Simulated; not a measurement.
Records of electronic-structure calculations.

```
! title: BN (F-43m): lattice thermal conductivity
! method: DFT LDA, scalar-relativistic, plane waves, PAW; PAW set soft_1
! program: unnamed code
! settings of one run: cutoff 420 eV, 12×12×12 k-mesh, fixed occupations, search for lower states off, third order supercell 4×4×4, pair cutoff 4.051 Å, distances inside cutoff 5, atoms in the supercell 128, q-mesh of the transport sums 29×29×29, isotopes natural, dipole term asked on, 4×4×4 supercell, PAW set soft 1
! cost: 6 runs, 5.5 min in all on 1 × NVIDIA GB200 with 18 threads of Arm Neoverse V2, shared host (the runs of this entry)
! notes: The program’s warnings: phonon interpolation lacks quadrupole term and rigid motions undeclared. The first rung (54 atoms, cutoff 3.12 Å) gave 835 W/(m K) by relaxation time for 0.42 times the cost of the last; short cutoffs miss scattering channels and can err either way, and the meshes changed too. A measured thermal conductivity near room temperature is 760 W/m/K (arXiv:1611.05714); the calculated 793 W/m/K differs by +4 %. Part of this agreement may be a cancellation, since four-phonon scattering and the shift of frequencies with temperature are both left out, and a relaxation-time value usually lies below the full solution. [rest of the remark cut]
! highest frequency: 1296 cm⁻¹
! Debye temperature from the second moment: 1665 K
! κ at 300 K (relaxation time): 793 W/m/K
! mean free path at half of κ: 306 nm
! share of κ above the three lowest branches: 0.002
CELL_PARAMETERS angstrom
0.00000 1.78993 1.78993
1.78993 0.00000 1.78993
1.78993 1.78993 0.00000
ATOMIC_POSITIONS crystal
B 0.00000 0.00000 0.00000
N 0.75000 0.75000 0.75000
```

[Logs are printed without paths, hosts, clocks, repeated set-up lines and the standing remarks that a program may print on its own settings, such as how far it seeks lower states.]

[Hosts, paths, dates, database ids (printed as entryN), source tags and the programs' standing remarks are cut or masked in the printed files.]

[A step with changed settings may run another functional than the one named; its input shows which.]
